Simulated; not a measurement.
## CaO (Lime, Fm-3m): heat capacity C_V against temperature, fitted and tested on a withheld row

System: CaO (Lime, Fm-3m), 1 Ca and 1 O in the cell. Cell as run: a = 3.371, b = 3.371, c = 3.371 Å, angles 60.0, 60.0, 60.0°, 2 atoms. From the study “CaO (Lime, Fm-3m): phonons and vibrational spectra”.

Method: DFT PBEsol, scalar-relativistic, plane waves, PAW. Settings shared by all rows: cutoff 420 eV, 8×8×8 k-mesh, 4×4×4 q-mesh, fixed occupations. Without the field, the optical modes at Γ form one degenerate level at 273 cm⁻¹. With the macroscopic field of the longitudinal modes the top of the zone-centre spectrum lies at 551 cm⁻¹, against 273 cm⁻¹ without it. These are harmonic frequencies at zero temperature: anharmonic shifts, linewidths and thermal expansion are left out.

Harmonic thermodynamic functions per atom, from the density of states. Interpolated from a 4×4×4 q mesh.

Computed values, one withheld:

```csv
temperature (K),heat capacity C_V (J/mol-atom/K)
0,0.00
50,1.55
100,8.18
200,17.53
300,21.11
400,22.66
500,?
600,23.88
700,24.16
800,24.34
900,24.46
1000,24.55
```

What heat capacity C_V should the row at temperature = 500 K hold? Fit a suitable law to the other rows.

**Law.** At high temperature the harmonic heat capacity approaches 3R as C_V = 3R (1 − Θ²/20T² + b/T⁴), a parabola in 1/T², with Θ the second-moment Debye temperature. Only rows above 0.85 × 3R are used. In symbols, C_V = c0 + c1 w + c2 w², w = 10⁴/T², with heat capacity C_V in J/mol-atom/K.

**Fit.** Least squares on 6 rows gives c0 = 24.9399, c1 = -39.2844 and c2 = 44.8538.

```csv
temperature (K),w,computed,fit,computed − fit
400,0.0625,22.66,22.660,0.000
600,0.027778,23.88,23.883,-0.003
700,0.020408,24.16,24.157,0.003
800,0.015625,24.34,24.337,0.003
900,0.012346,24.46,24.462,-0.002
1000,0.01,24.55,24.552,-0.002
```

The intercept, 24.94, stands against 3R = 24.94 J/(mol K). From the linear term, Θ = √(−20 × 10⁴ c1 / c0) = 561 K.

**Prediction.** At temperature = 500 K, w = 0.04, so the law predicts 23.440 J/mol-atom/K. The computed value is 23.44 J/mol-atom/K, within one unit of its last digit of the prediction. The row lies between fitted rows, so this is an interpolation. The miss is of the size of the rounding of the printed values.

Run time: 100 s on 4 threads of Intel Xeon Platinum 8375C at 2.90GHz (Ice Lake), shared host (DFPT phonons and Raman tensors, PBEsol, CaO, 2 atoms, k-mesh 8×8×8, cutoff 420 eV, q-mesh 4×4×4).

[Logs are printed without paths, hosts, clocks, repeated set-up lines and the standing remarks that a program may print on its own settings, such as how far it seeks lower states.]

[Hosts, paths, dates, database ids (printed as entryN), source tags and the programs' standing remarks are cut or masked in the printed files.]
